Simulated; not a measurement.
**Which way do the moments of EuFe2As2 point?**

Spin–orbit coupling ties the moments of EuFe2As2 to the lattice. Along which direction, and how strongly?

Calculated with an electronic-structure code; PBEsol with U = 6 eV on Eu f; plane-wave spin-polarised DFT, collinear, default PAW files, self-consistent single point.

**1. The structure**

Symmetry: I4/mmm, No. 139, tetragonal system. The conventional cell has a = 3.906 Å, b = 3.906 Å, c = 12.125 Å, α = 90.00°, β = 90.00°, γ = 90.00°. Nearest to Eu lie 8 As at 3.23 Å and 8 Fe at 3.61 Å. Nearest to Fe lie 4 As at 2.38 Å and 4 Fe at 2.76 Å and 4 Eu at 3.61 Å. As has 4 Fe at 2.38 Å and 4 Eu at 3.23 Å nearest. Farther neighbours are not listed.

Coordinates:

```cif
data_structure
_symmetry_space_group_name_H-M 'P 1'
_symmetry_Int_Tables_number 1
_cell_length_a 6.6619
_cell_length_b 6.6619
_cell_length_c 6.6619
_cell_angle_alpha 145.904
_cell_angle_beta 145.904
_cell_angle_gamma 48.989
_cell_volume 92.50
loop_
_atom_site_label
_atom_site_type_symbol
_atom_site_fract_x
_atom_site_fract_y
_atom_site_fract_z
_atom_site_occupancy
Eu1 Eu 0.00000 0.00000 0.00000 1
Fe2 Fe 0.25000 0.75000 0.50000 1
Fe3 Fe 0.75000 0.25000 0.50000 1
As4 As 0.36250 0.36250 0.00000 1
As5 As 0.63750 0.63750 0.00000 1
```

**2. Self-consistent state**

The anisotropy is taken about the ferromagnetic state from the start «ferro +++», the lowest with moments of 1 typed order that finished (5 did not); other orders were not tried. Wavevectors q are in fractions of the reciprocal vectors of the smallest cell of the crystal, not of the conventional one.

input.yaml

```yaml
crystal:
  lattice:
    - [-1.9531, 1.9531, 6.06235]
    - [1.9531, -1.9531, 6.06235]
    - [1.9531, 1.9531, -6.06235]
  atoms:
    - { symbol: Eu, position: [0.0, 0.0, 0.0], spin: 7.0 }
    - { symbol: Fe, position: [0.25, 0.75, 0.5], spin: 2.8 }
    - { symbol: Fe, position: [0.75, 0.25, 0.5], spin: 2.8 }
    - { symbol: As, position: [0.3625, 0.3625, 0.0] }
    - { symbol: As, position: [0.6375, 0.6375, 0.0] }
magnetization:
  spin_polarized: true
kpoints:
  mp_grid: { grid: [16, 16, 16] }
hamiltonian:
  xc: pbesol
  hubbard: { sites: [{ species: Eu, l: f, u_eff: 6.0 }] }
scf:
  occupations: { method: fermi_dirac, width: 0.05 }
checkpoint:
  write: ground.run
  compress: false
  write_wavefunctions: false
  write_every: 100000
```

Started as:

```
dft run input.yaml --threads 4 --pin off --max-ram 8192MiB --backend cpu --events-out ev --progress --plain --runs-dir out
```

Numbers of over 12 decimals in the logs are rounded to 6 here.

The program printed:

```text
basis.fft_grid_basis auto: the FFT boxes are laid along the combinations [[1, 0, 1], [0, 1, 1], [0, 0, 1]] of the cell's own vectors, 3.906, 3.906 and 6.662 Å long. The dense box has 27×27×45 points. Along the cell's own vectors, as sized, it would have 45×45×45, 2.78 times as many. Of the 16 symmetry operations that the crystal satisfies within crystal.symmetry.tolerance (time reversal apart; of a slab, those that k [...]
Eu: projections on atomic orbitals take those of the free atom [Kr 4d10] 4f7 5s2 5p6 5d0 6s2, of charge +0.00 (hamiltonian.pseudopotentials.projection_atoms); the dataset's partial waves leave at most 1.0e-3 of an orbital's norm unspanned inside its sphere
Fe: projections on atomic orbitals take those of the free atom [Ne] 3s2 3p6 3d6 4s2, of charge +0.00 (hamiltonian.pseudopotentials.projection_atoms); the dataset's partial waves leave at most 1.1e-6 of an orbital's norm unspanned inside its sphere
As: projections on atomic orbitals take those of the free atom [Ar] 3d10 4s2 4p3, of charge +0.00 (hamiltonian.pseudopotentials.projection_atoms); the dataset's partial waves leave at most 1.7e-6 of an orbital's norm unspanned inside its sphere
Engine: dft, aarch64-unknown-linux-gnu
Pseudopotentials: kind: paw
Pseudopotential: Eu, paw, valence charge 17, recommended cutoff 420 eV (normal), Eu.paw
Pseudopotential: Fe, paw, valence charge 16, recommended cutoff 420 eV (normal), Fe.paw
Pseudopotential: As, paw, valence charge 15, recommended cutoff 420 eV (normal), As.paw
Functional definition: PBEsol
  exchange = pbesol_x
  correlation = pbesol_c
Crystal: 5 atoms, lattice volume = 92.502 Å³
Basis set: ecut = 420 eV, 1849 PW (Γ), FFT grids on a1+a3, a2+a3, a3
Bands: 55, of which v1, the nominal top of the filled ones, is band 40 counted from 1 (39 counted from 0)
Symmetry: 16 space group operations
Space group: I4/mmm (ITA 139), of the structure as read, at distance tolerance 4.5e-5 Å
Magnetic group: BNS 139.531 (UNI 1191), of the structure as read, at distance tolerance 4.5e-5 Å
k-points: 349 of 4096
Non-local potential: Eu, projectors of the file, l = 0: 3, l = 1: 2, l = 2: 2, l = 3: 3
Non-local potential: Fe, projectors of the file, l = 0: 3, l = 1: 2, l = 2: 3, l = 3: 1
Non-local potential: As, projectors of the file, l = 0: 2, l = 1: 2, l = 2: 3, l = 3: 1
PAW form: soft (Blöchl's): semilocal exchange-correlation on the pseudo side does not see the compensation charge
PAW frozen core: Eu, regenerated for the run's functional, and the local potential with it (the file was generated under x = pbe(κ = 0.804, μ = 0.219515), c = pbe(β = 0.066725))
PAW frozen core: Fe, regenerated for the run's functional, and the local potential with it (the file was generated under x = pbe(κ = 0.804, μ = 0.219515), c = pbe(β = 0.066725))
PAW frozen core: As, regenerated for the run's functional, and the local potential with it (the file was generated under x = pbe(κ = 0.804, μ = 0.219515), c = pbe(β = 0.066725))
PAW one-centre angular grid: Eu, 590 points (default); XC on 64 Gauss nodes
PAW one-centre angular grid: Fe, 590 points (default); XC on 64 Gauss nodes
PAW one-centre angular grid: As, 590 points (default); XC on 64 Gauss nodes
Initial density: superposition of atomic densities (chi_scale 0.1, normalization cell)
Starting moments: Σ|m| = 5.6 μB on 2 of 5 sites
Initial wavefunctions: pseudopotential atomic-orbital guess
Functional: x = pbesol(κ = 0.804, μ = 0.123457), c = pbesol(β = 0.046)
SCF iter   1: F=—  HF=-27189.538261 eV  |F-HF|=—  |Δ(HF+E_count)|=         —  Δρ=7.65e-2 (↑4.96e-2 ↓7.65e-2)  dr2=9.82e0  dr2_m=2.24e0  M=10.413 μB ∫|m|=10.800 μB  β_m=0.30  ethr=3.10e-3  ⟨swp⟩=5.9  Hψ=131383  notcnv=0  defer=120
[...]
SCF iter   7: F=—  HF=-27190.566538 eV  |F-HF|=—  |Δ(HF+E_count)|=   3.91e-2  Δρ=1.10e-2 (↑8.44e-3 ↓1.10e-2)  dr2=1.52e-2  dr2_m=7.54e-2  M=9.582 μB ∫|m|=10.064 μB  β_m=0.93  ethr=4.72e-5  ⟨swp⟩=2.7  Hψ=70263  notcnv=0  defer=1
SCF iter   8: F=—  HF=-27190.594119 eV  |F-HF|=—  |Δ(HF+E_count)|=   2.76e-2  Δρ=1.05e-2 (↑9.58e-3 ↓1.05e-2)  dr2=1.06e-2  dr2_m=8.10e-2  M=9.252 μB ∫|m|=9.722 μB  β_m=0.22  ethr=1.92e-5  ⟨swp⟩=2.4  Hψ=63003  notcnv=0
SCF iter   9: F=—  HF=-27190.605594 eV  |F-HF|=—  |Δ(HF+E_count)|=   1.15e-2  Δρ=9.40e-3 (↑9.40e-3 ↓8.78e-3)  dr2=2.78e-3  dr2_m=6.79e-2  M=9.039 μB ∫|m|=9.482 μB  β_m=0.78  ethr=1.34e-5  ⟨swp⟩=2.5  Hψ=76574  notcnv=0
SCF iter  10: F=—  HF=-27190.553723 eV  |F-HF|=—  |Δ(HF+E_count)|=   5.19e-2  Δρ=9.97e-3 (↑8.69e-3 ↓9.97e-3)  dr2=8.56e-3  dr2_m=7.02e-2  M=9.692 μB ∫|m|=10.167 μB  β_m=0.93  ethr=3.51e-6  ⟨swp⟩=2.8  Hψ=84130  notcnv=0
[...]
Initial density: handed on by an earlier stage of this run
Starting moments: Σ|m| = 5.6 μB on 2 of 5 sites; this step starts from the density that it was given
[...]
iteration 1: the SCF starts in the orbital order of the open f shells that the search before it chose, by its bands or by converging an SCF in each of two, with that order's moments; no other order was found more than 0.2 meV higher (one found slightly lower counts as degenerate)
preconditioner: auto → Kerker (q_TF=auto, 2.657 Å⁻¹)  [metal: Δε(μ)=0.000 eV  Ē_g=10.275 eV  σ=0.050 eV  W_gap=0.00  n_scr=32 (ndim 8)  ℏωp=24.7 eV  f_vac=0.000  D(μ)=5.15/eV (n_scr^D=50)]
spin=Collinear: Kerker preconditioning applied to the charge; magnetization (m = ρ↑ − ρ↓) channel mixes plain (no charge-response kernel on spin).
[...]
SCF 1 converged in 20 iterations: F = -27190.653321 eV  dr2 = 4.70e-8
[...]
Symmetry: 8 space group operations
k-points: 349 of 4096 (time reversal used)
[...]
Starting moments: Σ|m| = 12.6 μB on 3 of 5 sites; this step starts from the density that it was given
[...]
spin=Collinear: Kerker preconditioning applied to the charge; magnetization (m = ρ↑ − ρ↓) channel mixes plain (no charge-response kernel on spin).
[...]
SCF 2 converged in 5 iterations: F = -27190.653321 eV  dr2 = 2.39e-8
[...]
WARN: the run takes no state from an SCF along what the orbitals of the run's state read of its open shells (or to have them read: on a GPU, or by another smearing), with 8 of the crystal's symmetry operations given up: the memory left no room for the minimisation of its SCF, so that no field was tried
[...]
spin=Collinear: Kerker preconditioning applied to the charge; magnetization (m = ρ↑ − ρ↓) channel mixes plain (no charge-response kernel on spin).
[...]
SCF 3 converged in 5 iterations: F = -27190.653321 eV  dr2 = 2.38e-8
WARN: the run takes no state from an SCF towards Hund's moment on open shells that bore less, with the run's symmetry operations kept: the memory left no room for the minimisation of its SCF, so that no field was tried
SCF converged after 38 iterations (18 of them in the search for the orbital order of the open f shells)
Magnetization: 8.4125 μB (43.7063 up, 35.2937 down)
Absolute magnetization: 8.6980 μB (∫|ρ↑−ρ↓|, with the PAW one-centre terms)
Spin contamination: 0.0386 ħ² per cell (⟨S²⟩ above its minimum at these occupations)
Per-site moments (μB) at R_I (Å): [(6.929538, 1.330821), (0.675042, 0.982683), (0.675042, 0.982683), (-0.048112, 0.982683), (-0.048112, 0.982683)]
Free energy (F): -27190.653321 eV
Harris-Foulkes:  -27190.653321 eV  (|F-HF|=4.41e-8)
Internal energy: -27190.611045 eV  (E = F + TS)
E sigma→0 (E₀):  -27190.632183 eV
Entropy (-TS):   -0.042276 eV (-8.455 meV/atom)
Fermi energy:    13.616925 eV
--- Per-component energies (eV) ---
  E_band       = -912.825737
  E_kinetic    = 1264.392729
  E_local      = -10816.782296  (includes V_loc(G=0)·N_el)
  E_nonlocal   = -413.808798
  E_hartree    = 5051.670015
  E_xc         = -567.609351
  E_vxc        = -664.001361  (∫ρ·V_xc dr)
  E_hubbard    = 0.166384  (on-site DFT+U / exact-exchange correction)
  E_vhub       = -20.583354  (the Hubbard potential's part of the band-sum identity)
  E_paw        = -12548.547194  (= ΣΔE_a)
  E_vpaw       = -365.402783  (= ΣTr[D̂ρ^β])
  E_aug_tail   = 0.001595  (compensation charges beyond the density's cutoff)
  E_ewald      = -9162.972219
  E_core_change = 2.878092  (= ΣΔE_core)
  E_smearing   = -0.042276  (= −TS)
  E_closure    = 0.000000  (closes the sum)
  Σ components = -27190.653321   (vs F -27190.653321, Δ=0.00e0)
Occupation matrices written to <dir>
```

Wall time 6.6 min (4 threads of Arm Neoverse V2, shared host); peak memory 4 GiB; 26 min of CPU time.

Site moment by atom:

```csv
atom,site moment (μB)
Eu1,6.93
Fe2,0.68
Fe3,0.68
As4,-0.05
As5,-0.05
```

**3. Anisotropy on a 12×12×12 mesh**

Without spin–orbit coupling the computed energy does not depend on the moments' direction. This run adds it in second variation and turns the moments along several directions.

input.yaml, the sections that differ from step 2:

```yaml
crystal:
  lattice:
    - [-1.9531, 1.9531, 6.06235]
    - [1.9531, -1.9531, 6.06235]
    - [1.9531, 1.9531, -6.06235]
  atoms:
    - { symbol: Eu, position: [0.0, 0.0, 0.0], spin: 6.9 }
    - { symbol: Fe, position: [0.25, 0.75, 0.5] }
    - { symbol: Fe, position: [0.75, 0.25, 0.5] }
    - { symbol: As, position: [0.3625, 0.3625, 0.0] }
    - { symbol: As, position: [0.6375, 0.6375, 0.0] }
scf:
  occupations: { method: fermi_dirac, width: 0.05 }
  lower_state_search: "off"
output:
  eigenstates:
    nscf_kmesh: { grid: [12, 12, 12] }
    top_band: c120
    magnetocrystalline_anisotropy: {}
checkpoint:
  read: ground.run
# magnetization, kpoints, hamiltonian: as in step 2
```

The program printed:

```text
Warning: checkpoint.read: spin seed differs: saved …, current …; the loaded state replaces the seed-built initial guess (but the starting_ns of a DFT+U solve that opens without the state's occupation matrices), so the run may converge into the producing seed's basin, or, where the symmetry group that follows from this deck's starting moments and starting_ns does not hold the saved magnetisation, lose that magnetisation at its first build. Where atoms have moved since the state was saved, this difference can also decide whether moments are moved with them. A self-consistent run of this deck without the state starts from its starting moments and, under a DFT+U term, its starting_ns
[...]
Crystal: 5 atoms, lattice volume = 92.502 Å³
Basis set: ecut = 420 eV, 1849 PW (Γ), FFT grids on a1+a3, a2+a3, a3
Bands: 52, of which v1, the nominal top of the filled ones, is band 40 counted from 1 (39 counted from 0)
[... 1 set-up line left out ...]
[...]
k-points: 349 of 4096
[...]
Stability of the state it starts from, as read at its close in the collinear treatment: not read negative (Ritz values of 1 − χ₀K, real part plus size of imaginary part, from 0.41 to 3.8, by its mixing steps under the symmetry group of the SCF that read it); its run was given moments
[...]
SCF iter   2: F=-27190.653321 eV  HF=-27190.653321 eV  |F-HF|=3.50e-9  |Δ(HF+E_count)|=   1.46e-7  Δρ=3.12e-6 (↑3.12e-6 ↓1.32e-6)  dr2=3.95e-9  dr2_m=3.73e-9  M=8.413 μB ∫|m|=8.702 μB  ethr=5.61e-11  ⟨swp⟩=8.7  Hψ=145856  notcnv=0
SCF 1 converged in 2 iterations: F = -27190.653321 eV  dr2 = 3.95e-9
[...]
NSCF: frozen V_eff on 163 k-points
Magnetocrystalline anisotropy: 0 of 163 k-points coupled
Magnetocrystalline anisotropy: 42 of 163 k-points coupled
[...]
Magnetocrystalline anisotropy: 163 of 163 k-points coupled
WARN: output.eigenstates.magnetocrystalline_anisotropy: its error can be most of it. The directions' energies differ by 9.11e-6 eV, and taking the induced magnetisation to first order in the spin–orbit coupling leaves an estimated error of 2.39e-4 eV. Compare self-consistent runs with magnetization.spin_orbit
SCF converged after 2 iterations
Magnetization: 8.4125 μB (43.7063 up, 35.2937 down)
Absolute magnetization: 8.6980 μB (∫|ρ↑−ρ↓|, with the PAW one-centre terms)
[...]
Per-site moments (μB) at R_I (Å): [(6.929528, 1.330821), (0.675036, 0.982683), (0.675036, 0.982683), (-0.048113, 0.982683), (-0.048113, 0.982683)]
Free energy (F): -27190.653321 eV
[...]
Internal energy: -27190.611045 eV  (E = F + TS)
E sigma→0 (E₀):  -27190.632183 eV
Entropy (-TS):   -0.042276 eV (-8.455 meV/atom)
Fermi energy:    13.616874 eV
[...]
--- Band table (eV; the first three rows and the last of 698) ---
  k-point 0 ↑: bands = [... 36 lower, 11.6404, 11.6404, 12.3810, 12.7908, 13.1902, 13.2120, 13.2120, 13.6869, ... 8 higher]
  k-point 1 ↑: bands = [... 36 lower, 11.6270, 11.6323, 12.4148, 12.7501, 13.1369, 13.1467, 13.1841, 13.6657, ... 8 higher]
  k-point 2 ↑: bands = [... 36 lower, 11.6104, 11.6668, 12.4879, 12.6888, 12.9473, 13.0328, 13.0632, 13.6175, ... 8 higher]
  k-point 348 ↓: bands = [... 36 lower, 14.0787, 14.4797, 15.2881, 16.1439, 16.1439, 17.1774, 18.8521, 18.9397, ... 8 higher]
Occupation matrices written to <dir>
```

The job ended after 3.3 min (4 threads; peak memory 3.1 GiB).

This step gave:

```yaml
free_energy: -27190.6533 eV
magnetization: 8.412 μB
symmetry_operations: 16
final_state: ferromagnetic
electrons_in_the_hubbard_shells: 6.972 electrons
kernel_scale: 1.005
goldstone_residual: 0.006672
uniaxial_constants_k1_k2: -0.01866, 0.01075 meV
k1_k2_by_tetrahedra: -0.1258, -0.02691 meV
```

Force theorem, second variation; meV a cell from the first direction. Anisotropy, by row:

```csv
x,y,z,energy (meV),energy tetrahedra (meV),beyond first order (meV),spread (meV),spread tetrahedra (meV),on atom Eu1 (meV),on atom Fe2 (meV),on atom Fe3 (meV),on atom As4 (meV),on atom As5 (meV)
0,0,1,0,0,0.2389,0,0,0,0,0,0,0
-0.7071,0.7071,0,-0.009112,-0.1569,0.1735,0.4484,1.366,0.3405,-0.1623,-0.1623,-0.02063,-0.02063
-1,0,0,-0.006698,-0.1486,0.1726,0.4494,1.382,0.3442,-0.162,-0.162,-0.02099,-0.02099
-0.5,0.5,0.7071,-0.006942,-0.07069,0.1361,0.2264,0.7287,0.1668,-0.0815,-0.0815,-0.01015,-0.01015
```

Energies count from the first direction. The columns «spread» are the scatter between sub-meshes. A cell here is the cell of the run, with 5 atoms. «Beyond first order» is the run's estimate of what its approximation leaves out. The last columns give the parts found on single atoms, which need not add up to the whole.

The directions spread over 0.00911 meV a cell, the easiest of those tried, (-0.71, 0.71, 0.00), lying 90° from the conventional c axis. The largest of the run's measures of uncertainty (scatter between sub-meshes where computed, gap between the sums, terms beyond first order) is 1.38 meV.

**4. Anisotropy on a 26×26×26 mesh**

Differences of this size are sensitive to the sampling, so the pass is repeated on another mesh.

Changes to input.yaml since step 3:

```diff
@@ -23,3 +23,3 @@
   eigenstates:
-    nscf_kmesh: { grid: [12, 12, 12] }
+    nscf_kmesh: { grid: [26, 26, 26] }
     top_band: c120
```

The program printed:

```text
Warning: checkpoint.read: spin seed differs: saved …, current …; the loaded state replaces the seed-built initial guess (but the starting_ns of a DFT+U solve that opens without the state's occupation matrices), so the run may converge into the producing seed's basin, or, where the symmetry group that follows from this deck's starting moments and starting_ns does not hold the saved magnetisation, lose that magnetisation at its first build. Where atoms have moved since the state was saved, this difference can also decide whether moments are moved with them. A self-consistent run of this deck without the state starts from its starting moments and, under a DFT+U term, its starting_ns
basis.fft_grid_basis auto: the FFT boxes are laid along the combinations [[1, 0, 1], [0, 1, 1], [0, 0, 1]] of the cell's own vectors, 3.906, 3.906 and 6.662 Å long. The dense box has 27×27×45 points. Along the cell's own vectors, as sized, it would have 45×45×45, 2.78 times as many. Of the 16 symmetry operations that the crystal satisfies within crystal.symmetry.tolerance (time reversal apart; of a slab, those that k [...]
Eu: projections on atomic orbitals take those of the free atom [Kr 4d10] 4f7 5s2 5p6 5d0 6s2, of charge +0.00 (hamiltonian.pseudopotentials.projection_atoms); the dataset's partial waves leave at most 1.0e-3 of an orbital's norm unspanned inside its sphere
Fe: projections on atomic orbitals take those of the free atom [Ne] 3s2 3p6 3d6 4s2, of charge +0.00 (hamiltonian.pseudopotentials.projection_atoms); the dataset's partial waves leave at most 1.1e-6 of an orbital's norm unspanned inside its sphere
As: projections on atomic orbitals take those of the free atom [Ar] 3d10 4s2 4p3, of charge +0.00 (hamiltonian.pseudopotentials.projection_atoms); the dataset's partial waves leave at most 1.7e-6 of an orbital's norm unspanned inside its sphere
[... 8 set-up lines left out ...]
Error: memory limit exceeded: the `pass consumer` phase of `eigenstates` needs 12.33 GiB against the run's memory maximum of 8.00 GiB; largest carriers: PAW projections, building 9.18 GiB, table of eigenstates 2.12 GiB, source scf tables 0.61 GiB, unmodelled-tail allowance 0.36 GiB, projector lines and product scratch 0.02 GiB; wavefunction blocks cannot be spilled: a non-self-consistent pass keeps every wavefunction block in memory
with nothing else changed it takes a maximum of at least 12.34 GiB, with nothing to spare, and 13.57 GiB leaves up to a tenth: --max-ram 13.57GiB where that set the maximum, else more of the term that did, and with no share typed, where 13.57 GiB is over 0.88 of the host's memory or its container's limit, a share of 0.88 or more that holds the maximum too (--max-ram-frac F), where one does; The budget is ten eleventh [...]
`eigenstates` follows the SCF: where the deck gives it k-points, a mesh or a band count of its own, those are what to reduce (not on a resume, whose deck is fixed)
```

Wall time 1.6 s (4 threads); peak memory 0.31 GiB.

The run ended with an error.

The program's message: “Error: memory limit exceeded: the `pass consumer` phase of `eigenstates` needs 12.33 GiB against the run's memory maximum of 8.00 GiB; largest carriers: PAW projections, building 9.18 GiB, table of ei …”

The program's reason: memory limit exceeded: the `pass consumer` phase of `eigenstates` needs 12.33 GiB against the run's memory maximum of 8.00 GiB.

**5. What came out**

- spread of the directions' energies: 0.00911 meV a cell
- largest measure of uncertainty: 1.38 meV

**Reading.** The easy direction is not determined: the directions spread over 0.00911 meV a cell, while its error estimate, its scatter between sub-meshes or the gap between its two sums reaches 1.38 meV. One mesh alone gave a result, so convergence is untested.

To bear in mind: The dipole–dipole energy is not included. The cell is a database entry; whether it is the phase that this substance takes at low temperature was not checked, so the results belong to this structure alone. The 4f shell is half filled, so it carries no orbital moment to first order.

[Logs and program files are shortened in this print: banners, set-up blocks, solver, clock and traceback lines can be left out without a mark of their own.]

[Logs are printed without paths, hosts, clocks, repeated set-up lines and the standing remarks that a program may print on its own settings, such as how far it seeks lower states.]

[Hosts, paths, dates, database ids (printed as entryN), source tags and the programs' standing remarks are cut or masked in the printed files.]

[Where a cell is said to come from a database of computed structures, the database is the Materials Project.]
